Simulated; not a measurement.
# Charge state +1 of H_i (bond centre, by F) in BaLiF3 (Pm-3m), part 2 of 2

Aim: the structure, spin and electronic states of H_i (bond centre, by F) in BaLiF3 (Pm-3m) with charge +1. The model is a cell of 80 host atoms with 1 H put in.

Plane-wave PAW DFT, PBEsol; relaxation and single points of a defect supercell at fixed charge in a uniform background.

So far. Step 2 (Relaxation, PBEsol): Among the atoms that came to bonding distance: F49–H81 1.14 Å (from 2.21).

## Step 3: Single point on the relaxed structure

Level of this step: plane-wave PAW DFT, PBEsol; single point of a charged defect supercell on the structure relaxed with PBEsol.

Defect states can disperse in a cell of this size, so the energy is taken again at a 2×2×2 shifted mesh, on the relaxed structure. This run also reports how far each state near the gap is spread.

The sampling is now a 2×2×2 shifted mesh.

File qp1.point/input.yaml:

```yaml
crystal:
  checkpoint: "../qp1.relax.run"
  host: checkpoint
total_charge: 1
basis:
  ecutwfc: 420
  xc_grid: 2
hamiltonian:
  xc: pbesol
kpoints:
  mp_grid: { grid: [2, 2, 2], shift: [0.5, 0.5, 0.5] }
scf:
  occupations: { method: fermi_dirac, width: 0.01 }
  max_iter: 80
output:
  forces: true
  eigenvalues: true
  charged_corrections:
    epsilon: 2.69
    static_epsilon: 15.66
    defect_position: [0.4375, 0.3125, 0.8125]
  eigenstates: { localisation: true }
  populations: true
  band_densities: [{ bands: [v1, v1] }, { bands: [c1, c1] }]
  write_density: true
  write_potential: true
  volumetric_format: npy
  elf: true
checkpoint:
  read: "../qp1.relax.run"
  write: "../qp1.point.run"
  compress: false
  write_wavefunctions: false
  write_every: 100000
```

Launch:

```
$ dft run input.yaml --threads 4 --pin off --max-ram 7536MiB --backend cpu --events-out ev --progress --plain --runs-dir out
```

Numbers of over 12 decimals in the logs are rounded to 6 here.

The program printed:

```text
[...]
crystal.checkpoint: the structure is that of <dir>, a `relax` run, at its step 12: its result, under pbesol at a charge of 1 e; 81 atoms read, 0 with a starting moment; crystal.structure_sha256 for this input is
[...]
Crystal: 81 atoms, lattice volume = 992.541 Å³
Basis set: ecut = 420 eV, 19579 PW (Γ), exchange–correlation on 150×150×150 points (8 copies of the dense FFT grid, shifted against one another)
Bands: 353, of which v1, the nominal top of the filled ones, is band 272 counted from 1 (271 counted from 0)
Symmetry: 1 space group operations
[...]
k-points: 4 of 8 (time reversal used)
[...]
Stability of the state it starts from, as read at its close in the unpolarized treatment: not read negative (Ritz values of 1 − χ₀K, real part plus size of imaginary part, from 1.0 to 1.1, by its mixing steps under no symmetry)
[...]
iter 1 solved again at ethr=2.64e-7 eV; its pass at ethr=3.10e-3 eV (dr2=1.44e-3 eV) is discarded
SCF iter   1: F=—  HF=-135641.971319 eV  |F-HF|=—  |Δ(HF+E_count)|=         —  Δρ=6.48e-4  dr2=2.59e-3  ethr=2.64e-7  ⟨swp⟩=8.5  Hψ=11025  notcnv=0  defer=4
eigensolver tolerance schedule calibrated: the retry pair's looser diagonalisation under-reported the residual by θ = 0.45 (0.11/decade); [...]
[...]
SCF iter   2: F=—  HF=-135641.970662 eV  |F-HF|=—  |Δ(HF+E_count)|=   6.57e-4  Δρ=2.67e-4  dr2=2.50e-4  ethr=2.64e-7  ⟨swp⟩=2.0  Hψ=2416  notcnv=0  defer=5
[...]
SCF iter   6: F=-135641.971828 eV  HF=-135641.971828 eV  |F-HF|=1.86e-9  |Δ(HF+E_count)|=   2.40e-7  Δρ=1.88e-6  dr2=2.54e-8  ethr=1.53e-11  ⟨swp⟩=11.0  Hψ=11272  notcnv=0
SCF 1 converged in 6 iterations: F = -135641.971828 eV  dr2 = 2.54e-8
[...]
SCF converged after 6 iterations
Free energy (F): -135641.971828 eV
[...]
Internal energy: -135641.971828 eV  (E = F + TS)
E sigma→0 (E₀):  -135641.971828 eV
Fermi energy:    8.483726 eV
[...]
--- Forces (eV/Å), atoms counted from 1 ---
  atom   1  Ba    -0.00039994    -0.00625742     0.00245636
  atom   2  Ba    -0.01237944    -0.00158334     0.00494796
  [... 5 atoms left out ...]
  atom   8  F      0.00182928     0.00004984    -0.01165500
  [... 3 atoms left out ...]
  atom  12  Ba     0.00299534     0.01215216     0.00618363
  [... 1 atom left out ...]
  atom  14  Li    -0.00454039     0.00081786     0.00062699
  [... 11 atoms left out ...]
  atom  26  F      0.00613895    -0.00318556    -0.00178434
  [... 13 atoms left out ...]
  atom  40  F      0.00104942    -0.00307155    -0.00012144
  [... 8 atoms left out ...]
  atom  49  F      0.01924343     0.01471618     0.00345732
  [... 5 atoms left out ...]
  atom  55  F     -0.00731479    -0.00948060    -0.00211849
  [... 15 atoms left out ...]
  atom  71  Ba     0.00359504     0.00901101    -0.00491703
  [... 5 atoms left out ...]
  atom  77  F      0.00128382     0.00132755     0.01058123
  [... 3 atoms left out ...]
  atom  81  H     -0.00241862     0.00470905     0.00033849
  max |Σ_I F_I| component: 8.67e-6 eV/Å
--- Charged-cell corrections in eV (Makov–Payne, q = +1.000 e, ε = 2.690 of the electrons, 15.660 with the ions) ---
[...]
E_corr1          = +0.774985  (monopole, q²α_M/2εL)
  F Makov-Payne    = n/a  (the rows are of the electrons' constant alone; dft place-levels tells what screens the charge)
[...]
--- Band table (eV) ---
[...]
[... further k-points left out ...]
--- Löwdin populations: 81 sites ---
  site symbol       q [e]
     0     Ba      8.1525
     1     Ba      8.1514
  [... 5 atoms left out ...]
     7      F      7.7449
  [... 3 atoms left out ...]
    11     Ba      8.1517
  [... 1 atom left out ...]
    13     Li      2.2873
  [... 11 atoms left out ...]
    25      F      7.7471
  [... 13 atoms left out ...]
    39      F      7.7471
  [... 8 atoms left out ...]
    48      F      7.5507
  [... 5 atoms left out ...]
    54      F      7.5491
  [... 15 atoms left out ...]
    70     Ba      8.1517
  [... 5 atoms left out ...]
    76      F      7.7449
  [... 3 atoms left out ...]
    80      H      0.6250
  spilling = 0.008721 (of n_electrons = 544.000000)
--- Band densities, each state counted as filled ---
  window                                       electrons  max residual (eV)  cut levels
  bands: [v1, v1]                               2.000000             1.6e-9           0
  bands: [c1, c1]                               2.000000             4.5e-5           0
```

Wall time 2 min (4 threads of Arm Neoverse V2, shared host); peak memory 5.7 GiB.

In the SCF lines HF is the Harris–Foulkes energy and dr2 the Hartree energy of the density residual, in eV; the loop may stop once dr2 is under the threshold and the program's other checks hold. Hψ counts applications of the Hamiltonian.

Under PBEsol at a 2×2×2 shifted mesh the largest force component on this structure is 0.02 eV/Å.

From eigenstates.tsv, first k-point; energies on the run's zero. The participation number counts the atoms that a state is spread over, of 81; bands count from 0.

```csv
spin,band,energy (eV),occupation,participation,largest share on,share
both,266,4.949,2.00,31.4,F35,0.08
both,267,4.968,2.00,39.3,F38,0.04
both,268,4.984,2.00,39.9,F46,0.05
both,269,4.994,2.00,39.2,F78,0.04
both,270,5.064,2.00,43.6,F36,0.04
both,271,5.069,2.00,44.6,F7,0.03
both,272,11.889,0.00,44.6,Ba31,0.04
both,273,11.937,0.00,44.3,Ba72,0.04
both,274,13.070,0.00,41.0,Ba2,0.05
both,275,13.091,0.00,44.0,Ba32,0.04
both,276,13.155,0.00,37.9,Ba42,0.07
```

Under PBEsol at the first k-point of a 2×2×2 shifted mesh, the highest filled state is spread over 45 of 81 atoms, and the lowest empty one, 6.82 eV above it, is spread over 45 of 81 atoms.

Löwdin populations of the atoms near the centre, and their excess over far atoms of the same element, which can also hold differences between inequivalent host sites (the log counts sites from 0):

```csv
atom,distance from the centre (Å),electrons,excess
F55,0.88,7.549,-0.196
H81,1.01,0.625,-
Li14,1.28,2.287,-0.018
F49,1.96,7.551,-0.194
F77,2.19,7.745,0.000
F8,2.19,7.745,0.000
F40,2.26,7.747,0.002
F26,3.02,7.747,0.002
```

Smooth density of the highest filled band in the ab plane at fractional z = 0.813, through the centre, with atoms of F within 0.45 Å of it.

Ten steps, logarithmic in the rise over the least value, from '0' (0.00 × 1e-2 Å⁻³) to '9' (3.10 × 1e-2 Å⁻³), each cell a mean:
```
7410147863102588631147996201479
6520014564201246531014676411246
3210001222100112221001233210112
0000010000001210000000000001210
0000122100014542000011100002453
4100133200014786200022210003688
8520023321003688630012321002589
7631012221001356531001222100257
4321000000000012221000011000013
0000000000001100000011000001110
0000121000013330000134310002443
4100145410013664000257751002577
8410135641002576310137985201479
7520013442100234310014676311257
3320000111000001110001233210012
0000000000000000000000000000110
0000122100000110000000000001232
3000133210000132000001110001355
6300023321000022100001232100246
5310012332000001100000123210024
2210000111000000000000001100001
0000010000001100000111000000110
0000233100013441000245310002342
4100256630014686200258862002577
```
Columns run along a (11.2 Å), rows up along b (11.2 Å). Atoms in or near the plane, at fractional coordinates: F at (0.50, 0.25).

Smooth density of the lowest empty band in the ab plane at fractional z = 0.813, through the centre, with atoms of F within 0.45 Å of it.

Values in units of 1e-2 Å⁻³, 13 rows by 16 columns, each cell a mean:
```
0.1 0.2 0.2 0.1 0.0 0.0 0.0 0.0 0.1 0.2 0.2 0.1 0.0 0.0 0.0 0.0
0.0 0.2 0.6 0.4 0.0 0.0 0.0 0.0 0.0 0.2 0.5 0.3 0.0 0.0 0.0 0.0
0.0 0.1 0.4 0.6 0.1 0.0 0.0 0.0 0.0 0.1 0.4 0.7 0.1 0.0 0.0 0.0
0.1 0.3 0.9 0.5 0.5 0.5 0.2 0.1 0.1 0.3 0.8 0.5 0.5 0.5 0.2 0.1
0.1 0.3 0.8 0.9 0.2 0.5 0.4 0.2 0.1 0.3 0.9 1.0 0.3 0.6 0.4 0.2
0.0 0.1 0.2 0.3 0.1 0.0 0.1 0.1 0.1 0.1 0.2 0.3 0.1 0.1 0.2 0.1
0.1 0.1 0.1 0.1 0.0 0.0 0.0 0.0 0.1 0.1 0.1 0.1 0.0 0.0 0.0 0.0
0.0 0.2 0.3 0.1 0.0 0.0 0.0 0.0 0.0 0.2 0.3 0.2 0.0 0.0 0.0 0.0
0.0 0.1 0.6 0.6 0.0 0.0 0.0 0.0 0.0 0.1 0.4 0.6 0.1 0.0 0.0 0.0
0.1 0.2 0.4 0.4 0.3 0.1 0.0 0.1 0.1 0.2 0.3 0.5 0.3 0.2 0.1 0.0
0.1 0.4 1.2 0.9 0.4 0.6 0.2 0.1 0.1 0.3 0.8 1.2 0.4 0.7 0.4 0.1
0.1 0.2 0.5 0.6 0.1 0.2 0.2 0.1 0.0 0.1 0.4 0.6 0.3 0.2 0.4 0.2
0.1 0.1 0.1 0.1 0.0 0.0 0.0 0.1 0.0 0.0 0.1 0.1 0.1 0.0 0.0 0.1
```
Columns run along a (11.2 Å), rows up along b (11.2 Å). Atoms in or near the plane, at fractional coordinates: F at (0.50, 0.25).

ELF in the ab plane at fractional z = 0.813, through the centre, with atoms of F within 0.45 Å of it. It is the smooth field of the valence electrons, not physical close to the nuclei.

Values, 13 rows by 16 columns, each cell a mean:
```
0.69 0.19 0.18 0.67 0.70 0.15 0.18 0.67 0.71 0.21 0.19 0.68 0.71 0.15 0.16 0.65
0.21 0.10 0.22 0.22 0.22 0.07 0.13 0.09 0.23 0.10 0.17 0.20 0.24 0.08 0.12 0.08
0.20 0.15 0.79 0.81 0.48 0.07 0.33 0.50 0.20 0.13 0.76 0.79 0.45 0.07 0.34 0.51
0.67 0.17 0.64 0.80 0.83 0.43 0.28 0.75 0.67 0.17 0.64 0.81 0.83 0.44 0.29 0.75
0.35 0.13 0.11 0.50 0.71 0.44 0.05 0.20 0.33 0.13 0.12 0.54 0.75 0.51 0.05 0.21
0.09 0.03 0.25 0.34 0.12 0.06 0.31 0.36 0.09 0.03 0.23 0.33 0.14 0.06 0.26 0.34
0.58 0.10 0.36 0.77 0.53 0.06 0.42 0.79 0.56 0.09 0.35 0.77 0.60 0.09 0.38 0.78
0.54 0.17 0.08 0.37 0.47 0.12 0.09 0.40 0.53 0.17 0.07 0.38 0.54 0.14 0.12 0.36
0.07 0.11 0.55 0.48 0.15 0.03 0.17 0.26 0.10 0.04 0.34 0.44 0.18 0.04 0.13 0.16
0.48 0.17 0.81 0.79 0.74 0.21 0.40 0.76 0.61 0.14 0.54 0.86 0.78 0.30 0.35 0.74
0.64 0.21 0.41 0.81 0.85 0.58 0.10 0.56 0.72 0.35 0.18 0.74 0.86 0.72 0.14 0.51
0.09 0.05 0.09 0.23 0.37 0.22 0.10 0.13 0.13 0.08 0.09 0.16 0.33 0.29 0.09 0.10
0.32 0.04 0.36 0.66 0.34 0.05 0.43 0.69 0.36 0.05 0.40 0.67 0.34 0.04 0.37 0.65
```
Columns run along a (11.2 Å), rows up along b (11.2 Å). Atoms in or near the plane, at fractional coordinates: F at (0.50, 0.25).

From the caveats of place-levels on the PBEsol run of this state at a 2×2×2 shifted mesh, each cut to its opening words:

- charge +1: it parts from the run at its places by a charge that spreads by about 4.4 Å along one vector (1.6 Å or more is wide), by its potential at epsilon 2.69, taken [...]
- charge +1: its displacements don't fall off away from the defect: farther atoms stand 0.043 Å off the host's places

## Step 4: Results

```
charge                                                                 : +1
total moment                                                           : none, the run has no spin polarisation
energy gained in the first finished relaxation of this state as set up : 4.47 eV, from the start as set up
largest displacement from the places given at the start                : 1.01 Å
neighbours of H81                                                      : F 1.14, F 1.14, Li 1.83, F 2.46, F 2.46, Ba 2.62, Ba 2.62 Å
highest filled state at the first k-point                              : spread over 45 of 81 atoms
lowest empty state at the first k-point                                : 6.82 eV above it, spread over 45 of 81 atoms
```

At charge +1 the cell relaxes by 4.47 eV from its start (a figure that depends in part on that start) in its first finished relaxation; after the last one (PBEsol) atoms stand up to 1.01 Å from the places given at the start; at the first k-point the highest filled state is spread over 45 of 81 atoms and the lowest empty one lies 6.82 eV above it. place-levels (PBEsol) holds charge +1 at 0 μB, and puts (+1/0) at 5.75 eV (no change of the lowest state) above the valence top, with a gap of 6.62 eV. The energy fell by 4.466 eV from the randomly displaced start; against the sites as typed, H81 ends farthest off, by 1.01 Å, once the mean shift is taken out. H81 ends 1.01 Å from where it was put, so the defect's name tells the start alone. Against a neutral run at the same places, place-levels reads the difference in charge as wide (4.42 Å where it is widest against the cell, wide from 1.58 Å); the carrier so read can be that of either run. Limits: PBEsol makes the gap too small and tends to spread out bound carriers; spin–orbit coupling, which can matter with heavy atoms, is left out.

[Logs are printed without paths, hosts, clocks, repeated set-up lines and the standing remarks that a program may print on its own settings, such as how far it seeks lower states.]

[Hosts, paths, dates, database ids (printed as entryN), source tags and the programs' standing remarks are cut or masked in the printed files.]

[A defect's name tells the site on which it was built; relaxed atoms can leave that site.]

[For some hosts the program warned that the k-mesh of the response run may be too coarse for force constants and the static dielectric constant; such warnings are not shown here.]
